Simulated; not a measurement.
# Bands by layer and vacuum level of monolayer T-CdCl2, strain -1 %

Aim: the bands that angle-resolved photoemission would see on monolayer T-CdCl2, strain -1 %, and the vacuum level. Spin–orbit coupling is left out of the bands unless a step names it.

Method: DFT, PBEsol, plane-wave PAW, scalar-relativistic; PAW set soft_1.

## Step 1: The structure

The cell holds 3 atoms: 2 Cl and 1 Cd. Its edges and angles: a = 3.812 Å, b = 3.812 Å, c = 17.910 Å, α = 90.0°, β = 90.0°, γ = 120.0°. It derives from CdCl2. How the cell was made: sheets cut from a layered crystal; 1 sheet; biaxial strain (%): -1. Regions: L1, 1 atom (1 Cl); L2, 1 atom (1 Cd); L3, 1 atom (1 Cl). Vacuum lies along c.

## Step 2: Relaxation

Levels and vacuum steps follow bond lengths, so the atoms are relaxed first. A dispersion term is on.

input.yaml

```yaml
crystal:
  lattice:
    - [3.8115, 0.0, 0.0]
    - [-1.90575, 3.300855827, 0.0]
    - [0.0, 0.0, 17.91]
  atoms:
    - { symbol: Cl, position: [0.333333333, 0.666666667, 0.581239531] }
    - { symbol: Cd, position: [0.666666667, 0.333333333, 0.5] }
    - { symbol: Cl, position: [0.0, 0.0, 0.418760469] }
kpoints:
  mp_grid: { grid: [6, 6, 1] }
scf:
  occupations: { method: fermi_dirac, width: 0.02 }
  n_extra_bands: 8
hamiltonian:
  xc: pbesol
  pseudopotentials: { kind: paw, paw: { folder: soft_1 }, xc_functional: pbe }
  dispersion: d3bj
output:
  forces: true
  write_potential: true
  volumetric_format: []
relax:
  f_tol: 0.03
  max_steps: 45
```

Started as:

```
$ dft run input.yaml --threads 4 --pin off --max-ram 11264MiB --backend cpu --events-out ev --progress --plain --runs-dir out
```

Numbers of over 12 decimals in the logs are rounded to 6 here.

Log:

```text
scf.n_extra_bands = 8 over 17 filled bands (N_el = 34.0): the run solves 25 bands
Engine: dft, aarch64-unknown-linux-gnu
Pseudopotentials: kind: paw
Pseudopotential: Cl, paw, valence charge 7, recommended cutoff 420 eV (normal), soft_1/Cl.paw
Pseudopotential: Cd, paw, valence charge 20, recommended cutoff 420 eV (normal), soft_1/Cd.paw
Functional definition: PBEsol
  exchange = pbesol_x
  correlation = pbesol_c
Crystal: 3 atoms, lattice volume = 225.330 Å³
Basis set: ecut = 420 eV, 4415 PW (Γ), exchange–correlation on 54×54×240 points (8 copies of the dense FFT grid, shifted against one another)
Bands: 25, of which v1, the nominal top of the filled ones, is band 17 counted from 1 (16 counted from 0)
Symmetry: 12 space group operations
Space group: P-3m1 (ITA 164), of the structure as read, at distance tolerance 6.1e-5 Å
k-points: 7 of 36
Non-local potential: Cl, projectors of the file, l = 0: 2, l = 1: 2, l = 2: 1
Non-local potential: Cd, projectors of the file, l = 0: 3, l = 1: 2, l = 2: 2, l = 3: 1
PAW form: soft (Blöchl's): semilocal exchange-correlation on the pseudo side does not see the compensation charge
PAW frozen core: Cl, regenerated for the run's functional, and the local potential with it (the file was generated under x = pbe(κ = 0.804, μ = 0.219515), c = pbe(β = 0.066725))
PAW frozen core: Cd, regenerated for the run's functional, and the local potential with it (the file was generated under x = pbe(κ = 0.804, μ = 0.219515), c = pbe(β = 0.066725))
PAW one-centre angular grid: Cl, 110 points (default); XC on 64 Gauss nodes
PAW one-centre angular grid: Cd, 590 points (default); XC on 64 Gauss nodes
Initial density: superposition of atomic densities (neutral atoms: chi_scale 0, normalization atom)
Initial wavefunctions: pseudopotential atomic-orbital guess
Functional: x = pbesol(κ = 0.804, μ = 0.123457), c = pbesol(β = 0.046)
SCF iter   1: F=—  HF=-10309.957381 eV  |F-HF|=—  |Δ(HF+E_count)|=         —  Δρ=1.84e-2  dr2=1.76e0  ethr=3.10e-3  ⟨swp⟩=9.0  Hψ=1042  notcnv=0
preconditioner: auto → Resta (q_TF=auto, 1.991 Å⁻¹)  ε∞=1.9  [insulator: Δε(μ)=4.325 eV  Ē_g=13.320 eV  σ=0.020 eV  W_gap=1.00  n_scr=28 (ndim 8)  ℏωp=12.6 eV  f_vac=0.665  D(μ)=0.00/eV (n_scr^D=0)  ε∞_Penn≈1.9  vacuum switching on, ρ_ref=1.3e-2 e/Å³]
SCF iter   2: F=—  HF=-10309.419440 eV  |F-HF|=—  |Δ(HF+E_count)|=   5.38e-1  Δρ=8.70e-3  dr2=1.10e-1  ethr=3.10e-3  ⟨swp⟩=3.6  Hψ=378  notcnv=0  defer=19
SCF iter   3: F=—  HF=-10309.392669 eV  |F-HF|=—  |Δ(HF+E_count)|=   2.68e-2  Δρ=3.64e-3  dr2=2.28e-2  ethr=3.24e-4  ⟨swp⟩=3.0  Hψ=377  notcnv=0  defer=21
SCF iter   4: F=—  HF=-10309.389289 eV  |F-HF|=—  |Δ(HF+E_count)|=   3.38e-3  Δρ=8.49e-4  dr2=8.98e-4  ethr=6.72e-5  ⟨swp⟩=3.3  Hψ=281  notcnv=0  defer=21
SCF iter   5: F=—  HF=-10309.389338 eV  |F-HF|=—  |Δ(HF+E_count)|=   4.90e-5  Δρ=1.37e-4  dr2=2.20e-5  ethr=6.62e-8  ⟨swp⟩=11.0  Hψ=1455  notcnv=0
SCF iter   6: F=-10309.389353 eV  HF=-10309.389352 eV  |F-HF|=1.21e-6  |Δ(HF+E_count)|=   1.42e-5  Δρ=3.79e-5  dr2=2.09e-6  ethr=6.48e-8  ⟨swp⟩=11.7  Hψ=1427  notcnv=0
SCF 1 converged in 6 iterations: F = -10309.389353 eV  dr2 = 2.09e-6
  greatest PAW one-centre occupation: 1.000 electrons in one spin orbital (limit 2), on the Cd atom at site 1 (counted from 0), in its partial waves of l = 0
relax step   1: F+E_penalty+E_count = -10309.38935310 eV  Δ(F+E_penalty+E_count) = +0.000e0 eV  max|allowed force component| = 1.628e-1 eV/Å  Δτ_max = 0.0000 Å  (6 SCF iters, dr2 threshold 2.25e-5 eV, accepted)
Initial density: handed on by an earlier stage of this run
Initial wavefunctions: those handed on with the density
iter 1 solved again at ethr=1.07e-5 eV; its pass at ethr=3.10e-3 eV (dr2=3.62e-3 eV) is discarded
SCF iter   1: F=—  HF=-10309.392362 eV  |F-HF|=—  |Δ(HF+E_count)|=         —  Δρ=8.96e-4  dr2=3.39e-3  ethr=1.07e-5  ⟨swp⟩=2.1  Hψ=736  notcnv=0  defer=21
preconditioner: auto → Resta (q_TF=auto, 1.991 Å⁻¹)  ε∞=1.8  [insulator: Δε(μ)=4.043 eV  Ē_g=13.788 eV  σ=0.020 eV  W_gap=1.00  n_scr=28 (ndim 8)  ℏωp=12.6 eV  f_vac=0.674  D(μ)=0.00/eV (n_scr^D=0)  ε∞_Penn≈1.8  vacuum switching on, ρ_ref=1.4e-2 e/Å³]
SCF iter   2: F=—  HF=-10309.391399 eV  |F-HF|=—  |Δ(HF+E_count)|=   9.63e-4  Δρ=4.21e-4  dr2=2.94e-4  ethr=9.98e-6  ⟨swp⟩=2.6  Hψ=230  notcnv=0  defer=21
SCF iter   3: F=—  HF=-10309.391364 eV  |F-HF|=—  |Δ(HF+E_count)|=   3.50e-5  Δρ=1.46e-4  dr2=4.86e-5  ethr=8.66e-7  ⟨swp⟩=2.0  Hψ=241  notcnv=0  defer=21
SCF iter   4: F=—  HF=-10309.391358 eV  |F-HF|=—  |Δ(HF+E_count)|=   6.40e-6  Δρ=3.62e-5  dr2=2.36e-6  ethr=1.43e-7  ⟨swp⟩=2.6  Hψ=242  notcnv=0  defer=21
SCF iter   5: F=-10309.391358 eV  HF=-10309.391358 eV  |F-HF|=1.33e-7  |Δ(HF+E_count)|=   4.44e-7  Δρ=1.28e-5  dr2=2.46e-7  ethr=4.87e-9  ⟨swp⟩=11.6  Hψ=1205  notcnv=0
SCF 2 converged in 5 iterations: F = -10309.391358 eV  dr2 = 2.46e-7
relax step   2: F+E_penalty+E_count = -10309.39135838 eV  Δ(F+E_penalty+E_count) = -2.005e-3 eV  max|allowed force component| = 1.235e-1 eV/Å  Δτ_max = 0.0469 Å  (5 SCF iters, dr2 threshold 1.66e-6 eV, accepted)
SCF iter   1: F=—  HF=-10309.393944 eV  |F-HF|=—  |Δ(HF+E_count)|=         —  Δρ=3.69e-4  dr2=5.88e-4  ethr=1.71e-5  ⟨swp⟩=4.1  Hψ=487  notcnv=0  defer=21
preconditioner: auto → Resta (q_TF=auto, 1.991 Å⁻¹)  ε∞=1.8  [insulator: Δε(μ)=4.015 eV  Ē_g=13.724 eV  σ=0.020 eV  W_gap=1.00  n_scr=28 (ndim 8)  ℏωp=12.6 eV  f_vac=0.673  D(μ)=0.00/eV (n_scr^D=0)  ε∞_Penn≈1.8  vacuum switching on, ρ_ref=1.4e-2 e/Å³]
SCF iter   2: F=—  HF=-10309.393805 eV  |F-HF|=—  |Δ(HF+E_count)|=   1.39e-4  Δρ=1.78e-4  dr2=5.05e-5  ethr=1.73e-6  ⟨swp⟩=2.0  Hψ=269  notcnv=0  defer=21
SCF iter   3: F=—  HF=-10309.393791 eV  |F-HF|=—  |Δ(HF+E_count)|=   1.40e-5  Δρ=6.03e-5  dr2=7.41e-6  ethr=1.49e-7  ⟨swp⟩=2.0  Hψ=245  notcnv=0  defer=21
SCF iter   4: F=-10309.393790 eV  HF=-10309.393790 eV  |F-HF|=5.54e-8  |Δ(HF+E_count)|=   1.20e-6  Δρ=1.48e-5  dr2=3.65e-7  ethr=2.81e-9  ⟨swp⟩=9.7  Hψ=1229  notcnv=0
SCF 3 converged in 4 iterations: F = -10309.393790 eV  dr2 = 3.65e-7
relax step   3: F+E_penalty+E_count = -10309.39379011 eV  Δ(F+E_penalty+E_count) = -2.432e-3 eV  max|allowed force component| = 2.626e-3 eV/Å  Δτ_max = 0.0194 Å  (4 SCF iters, dr2 threshold 9.54e-7 eV, accepted)
iter 1 solved again at ethr=1.08e-9 eV; its pass at ethr=3.10e-3 eV (dr2=3.67e-7 eV) is discarded
SCF iter   1: F=—  HF=-10309.393793 eV  |F-HF|=—  |Δ(HF+E_count)|=         —  Δρ=1.48e-5  dr2=3.67e-7  ethr=1.08e-9  ⟨swp⟩=1.0  Hψ=518  notcnv=0  defer=21
preconditioner: auto → Resta (q_TF=auto, 1.991 Å⁻¹)  ε∞=1.8  [insulator: Δε(μ)=4.009 eV  Ē_g=13.735 eV  σ=0.020 eV  W_gap=1.00  n_scr=28 (ndim 8)  ℏωp=12.6 eV  f_vac=0.673  D(μ)=0.00/eV (n_scr^D=0)  ε∞_Penn≈1.8  vacuum switching on, ρ_ref=1.4e-2 e/Å³]
SCF iter   2: F=-10309.393790 eV  HF=-10309.393790 eV  |F-HF|=3.25e-8  |Δ(HF+E_count)|=   2.45e-6  Δρ=6.63e-6  dr2=7.16e-8  ethr=2.94e-10  ⟨swp⟩=7.9  Hψ=1162  notcnv=0
SCF 4 converged in 2 iterations: F = -10309.393790 eV  dr2 = 7.16e-8
relax step   4: F+E_penalty+E_count = -10309.39379021 eV  Δ(F+E_penalty+E_count) = -9.362e-8 eV  max|allowed force component| = 2.638e-3 eV/Å  Δτ_max = 0.0000 Å  (2 SCF iters, accepted)
NSCF: frozen V_eff on 7 k-points
the band table was solved once a step of the walk had ended and its energy, with any forces and stress, was formed, with the checks that follow a solve (1345 applications of the Hamiltonian). They found nothing against the state; the energy, forces and stress were not computed again (output.eigenvalues in the input reference)
WARN: The input density's exchange-correlation potential varies sharply where the density is thin. Do not read a vacuum level from v_tot or v_xc, or from such a field of the output density. On a cell that repeats whose density bears no net charge and no dipole along the vacuum's axis use v_es (v_loc + v_h of the components); under efield.dipole_correction with no amplitude use v_es + v_field, which holds any external [...]
SCF converged after 2 iterations
Free energy (F): -10309.393790 eV
Harris-Foulkes:  -10309.393790 eV  (|F-HF|=3.25e-8)
Internal energy: -10309.393790 eV  (E = F + TS)
E sigma→0 (E₀):  -10309.393790 eV
Fermi energy:    -2.039837 eV
--- Per-component energies (eV) ---
  E_band       = -834.261571
  E_kinetic    = 744.765007
  E_local      = -19878.253024  (includes V_loc(G=0)·N_el)
  E_nonlocal   = 188.617360
  E_hartree    = 9551.127150
  E_xc         = -367.112444
  E_vxc        = -426.190620  (∫ρ·V_xc dr)
  E_paw        = -5314.527053  (= ΣΔE_a)
  E_vpaw       = -565.455810  (= ΣTr[D̂ρ^β])
  E_aug_tail   = 0.000521  (compensation charges beyond the density's cutoff)
  E_ewald      = 4765.883637
  E_disp       = -0.393769  (pairwise vdW)
  E_core_change = 0.498825  (= ΣΔE_core)
  E_smearing   = -0.000000  (= −TS)
  E_closure    = -0.000000  (closes the sum)
  Σ components = -10309.393790   (vs F -10309.393790, Δ=0.00e0)
--- Forces (eV/Å), atoms counted from 1 ---
  atom   1  Cl     0.00000000    -0.00000000     0.00263810
  atom   2  Cd     0.00000000    -0.00000000     0.00000000
  atom   3  Cl     0.00000000     0.00000000    -0.00263810
  max |Σ_I F_I| component: 1.85e-17 eV/Å
--- Band table (eV; the first three rows and the last of 7) ---
  k-point 0: bands = [... 13 lower, -4.6771, -4.6771, -4.0568, -4.0568, -0.0475, 2.0502, 3.6302, 3.7011, ... 4 higher]
  k-point 1: bands = [... 13 lower, -4.8900, -4.7021, -4.5570, -4.0912, 0.6015, 2.8507, 3.7545, 4.0255, ... 4 higher]
  k-point 2: bands = [... 13 lower, -5.3375, -5.2685, -4.3668, -4.1201, 0.9906, 2.9620, 4.8023, 4.8444, ... 4 higher]
  k-point 6: bands = [... 13 lower, -6.1955, -5.8864, -4.3718, -4.3718, 1.3931, 4.4632, 4.4632, 5.6694, ... 4 higher]
--- Relaxed structure (4 steps of the walk, 4 accepted, 0 SCFs on fresh bases) ---
  F+E_penalty+E_count = -10309.39379021 eV   max|allowed force component| = 2.638e-3 eV/Å
  atoms:
    - { symbol: Cl, position: [0.333333, 0.666667, 0.579705] }
    - { symbol: Cd, position: [0.666667, 0.333333, 0.5] }
    - { symbol: Cl, position: [9.246551574740596e-19, 0, 0.420295] }
```

Elapsed: 2.3 s, on 4 threads of Arm Neoverse V1, shared host; peak memory 0.46 GiB; 8 s of CPU time.

Relaxation path:

| step | energy less that of the first step (eV) | largest force component (eV/Å) |
| --- | --- | --- |
| 1 | 0.0000 | 0.1628 |
| 2 | -0.0020 | 0.1235 |
| 3 | -0.0044 | 0.0026 |
| 4 | -0.0044 | 0.0026 |

Forces are held to the 12 operations that the run works with; a distortion that breaks them can't arise in this run.

The atoms that moved most (Å):

| atom | dx | dy | dz | length |
| --- | --- | --- | --- | --- |
| Cl3 | 0.000 | 0.000 | 0.027 | 0.027 |
| Cl1 | 0.000 | 0.000 | -0.027 | 0.027 |

Final coordinates:

```cif
data_structure
_symmetry_space_group_name_H-M 'P 1'
_symmetry_Int_Tables_number 1
_cell_length_a 3.8115
_cell_length_b 3.8115
_cell_length_c 17.9100
_cell_angle_alpha 90.000
_cell_angle_beta 90.000
_cell_angle_gamma 120.000
_cell_volume 225.33
loop_
_atom_site_label
_atom_site_type_symbol
_atom_site_fract_x
_atom_site_fract_y
_atom_site_fract_z
_atom_site_occupancy
Cl1 Cl 0.33333 0.66667 0.57970 1
Cd2 Cd 0.66667 0.33333 0.50000 1
Cl3 Cl 0.00000 0.00000 0.42030 1
```

This step gave:

- free energy: -10309.3938 eV
- Fermi energy: -2.040 eV
- symmetry operations: 12
- gap on the k-mesh: 4.009 eV
- ionisation potential, upper face: 7.915 eV
- upper vacuum level less the lowest empty level (Kohn–Sham affinity): 3.906 eV
- ionisation potential, lower face: 7.915 eV

The relaxation ends 1.5 meV an atom lower, with a largest force component of 0.0026 eV/Å.

## Step 3: Layer-resolved bands, DOS and potential

The main run: bands along the zone's path, the projected DOS and the planar potential.

input.yaml

```yaml
crystal:
  lattice:
    - [3.8115000003, 0.0, 0.0]
    - [-1.9057500001, 3.3008558268, 0.0]
    - [0.0, 0.0, 17.91]
  atoms:
    - { symbol: Cl, position: [0.3333333333, 0.6666666667, 0.5797045587] }
    - { symbol: Cd, position: [0.6666666667, 0.3333333333, 0.5] }
    - { symbol: Cl, position: [0.0, 0.0, 0.4202954413] }
kpoints:
  mp_grid: { grid: [12, 12, 1] }
scf:
  occupations: { method: fermi_dirac, width: 0.02 }
  n_extra_bands: 8
hamiltonian:
  xc: pbesol
  pseudopotentials: { kind: paw, paw: { folder: soft_1 }, xc_functional: pbe }
output:
  forces: true
  write_potential: true
  volumetric_format: []
  dos:
    projected: true
    de: 0.05
    e_range: [-30, 12]
    method: { smearing: { sigma: 0.12, scheme: gaussian } }
  eigenstates:
    kpoints:
      - [0.33333333, 0.33333333, 0.0]
      - [0.31666667, 0.31666667, 0.0]
      - [0.3, 0.3, 0.0]
      - [0.28333333, 0.28333333, 0.0]
      - [0.26666667, 0.26666667, 0.0]
      - [0.25, 0.25, 0.0]
      # [... 40 more points ...]
      - [0.36666667, 0.26666667, 0.0]
      - [0.35, 0.3, 0.0]
    e_range: [-8.0, 6.0]
    unfold:
      supercell_matrix: [[1, 0, 0], [0, 1, 0], [0, 0, 1]]
      layers:
        axis: 3
        edges: [0.196957, 0.440221, 0.466499, 0.533501, 0.559779, 0.803043]
```

Log:

```text
[...]
Crystal: 3 atoms, lattice volume = 225.330 Å³
Basis set: ecut = 420 eV, 4415 PW (Γ), exchange–correlation on 54×54×240 points (8 copies of the dense FFT grid, shifted against one another)
Bands: 25, of which v1, the nominal top of the filled ones, is band 17 counted from 1 (16 counted from 0)
Symmetry: 12 space group operations
[...]
k-points: 19 of 144
[...]
SCF iter   1: F=—  HF=-10309.555309 eV  |F-HF|=—  |Δ(HF+E_count)|=         —  Δρ=1.84e-2  dr2=1.72e0  ethr=3.10e-3  ⟨swp⟩=8.7  Hψ=2903  notcnv=0
[...]
SCF iter   7: F=-10309.000171 eV  HF=-10309.000171 eV  |F-HF|=4.31e-8  |Δ(HF+E_count)|=   1.40e-6  Δρ=5.60e-6  dr2=4.25e-8  ethr=2.94e-10  ⟨swp⟩=17.8  Hψ=4235  notcnv=0
SCF 1 converged in 7 iterations: F = -10309.000171 eV  dr2 = 4.25e-8
[...]
NSCF: frozen V_eff on 48 k-points
[...]
SCF converged after 7 iterations
Free energy (F): -10309.000171 eV
[...]
Internal energy: -10309.000171 eV  (E = F + TS)
E sigma→0 (E₀):  -10309.000171 eV
Fermi energy:    -2.032007 eV
[...]
--- Forces (eV/Å), atoms counted from 1 ---
  atom   1  Cl     0.00000000     0.00000000     0.02752477
  atom   2  Cd    -0.00000000    -0.00000000     0.00000000
  atom   3  Cl     0.00000000    -0.00000000    -0.02752477
  max |Σ_I F_I| component: 9.25e-18 eV/Å
--- Band table (eV; the first three rows and the last of 19) ---
  k-point 0: bands = [... 13 lower, -4.6772, -4.6772, -4.0568, -4.0568, -0.0476, 2.0500, 3.6300, 3.7010, ... 4 higher]
  k-point 1: bands = [... 13 lower, -4.7409, -4.7326, -4.2212, -4.0685, 0.1534, 2.3021, 3.6809, 3.7828, ... 4 higher]
  k-point 2: bands = [... 13 lower, -4.8900, -4.7021, -4.5571, -4.0912, 0.6015, 2.8505, 3.7544, 4.0254, ... 4 higher]
  k-point 18: bands = [... 13 lower, -6.1956, -5.8865, -4.3718, -4.3718, 1.3932, 4.4631, 4.4631, 5.6692, ... 4 higher]
```

Run time: 4.4 s. Hardware: 4 threads; peak memory 0.54 GiB; 16 s of CPU time.

Numbers from this step:

```
free energy                                    : -10309.0002 eV
Fermi energy                                   : -2.032 eV
zero of energy                                 : valence-band maximum
share of occupied states in no projected shell : 0.0073 of the occupied states in the window
```

A(k,E), total over k along the path and E. Zero: valence-band maximum.

Ten even steps from '_' (0.01 eV⁻¹) to '@' (3.93 eV⁻¹), each cell a mean:
```
::::------==----__________________::------........--------::
______________..----__________::==::____..::------..________
__________________..----------..____________________________
________________________..__________________________________
____________________________________________________________
____________________________________________________________
____________________________________________________________
____________________________________________________________
____________________________________________________________
____________________________________________________________
......::::......::--++##%%##++====--------========--::......
####******##%%%%@@%%####%%##%%%%##++++++++========++**######
______..--======**@@@@######@@@@%%%%##--......______________
__::====::::++%%++..__________..====--++####%%%%##**====::__
@@##++++****--____________________..==--..______..::==++##@@
--====--::__________............______..====::....::======--
____......----====------::--------==----::::------::....____
====----::..__________________________..::----==============
____________________________________________________________
____________________________________________________________
____________________________________________________________
__________________________________________............______
```
Columns: k along the path (Å⁻¹) from 0 to 2.60; rows upwards: E (eV) from -5.67 to 5.39.

[end of part 1 of 2]

[Logs are printed without paths, hosts, clocks, repeated set-up lines and the standing remarks that a program may print on its own settings, such as how far it seeks lower states.]

[Hosts, paths, dates, database ids (printed as entryN), source tags and the programs' standing remarks are cut or masked in the printed files.]

[Maps of the electrostatic potential energy from the program leave out the sawtooth potential of an applied field or a dipole correction, so their vacuum need not be flat; work functions include it.]
